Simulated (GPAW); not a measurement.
An input for GPAW 26.7.0 (ZrSe2 (P-3m1)):

```python
import json
import numpy as np
from gpaw.mpi import world
from gpaw.response.g0w0 import G0W0

gw = G0W0('full.gpw',
    filename='gw',
    kpts=[0, 23],
    bands=(10, 14),
    ecut=100,
    nbands=175,
    integrate_gamma='WS',
    mpa={'npoles': 3, 'wrange': [0, 30], 'varpi': 20.0, 'eta0': 0.01, 'eta_rest': 1.0, 'alpha': 1})
gw.calculate()
res = {mode: {k: v for k, v in r.items() if k != 'sigma_eskwn'}
       for mode, r in gw.all_results.items()}

if world.rank == 0:
    with open('result.json', 'w') as f:
        json.dump(res, f, default=lambda x: x.tolist())
```

The database entry behind the starting cell differs from later determinations by our own check (c about 0.8 % long), so it need not match the best structure at ambient conditions.

```sh
mpirun -n 8 gpaw python run.py
```

The stored states that it reads are on a 6×6×4 mesh. The structure is trigonal, space group P-3m1 (No. 164). The conventional cell has a = 3.798 Å, b = 3.798 Å, c = 6.192 Å, α = 90.00°, β = 90.00°, γ = 120.00°. Nearest to Zr lie 6 Se at 2.68 Å. Nearest to Se lie 3 Zr at 2.68 Å. Farther neighbours and most contacts between anions are not listed.

Estimate wall time and host memory on 8 MPI ranks of Intel Xeon Platinum 8259CL at 2.50GHz (Skylake/Cascade Lake), shared host.

It took 3.8 min; on shared hardware allow 1.9 min to 7.6 min. Peak host memory was 2.7 GiB.

The screening grows as filled bands × empty bands × pairs of k points, times the square of the screening basis for the matrix.

[Paths, hosts, dates, memory and timing lines, banners, echoed tables and standing remarks are left out of the program output.]

[Logs are printed without paths, hosts, clocks, repeated set-up lines and the standing remarks that a program may print on its own settings, such as how far it seeks lower states.]

[Runs of the session that timed out or met a known fault of the program may be left out.]

[Hosts, paths, dates, database ids (printed as entryN), source tags and the programs' standing remarks are cut or masked in the printed files.]
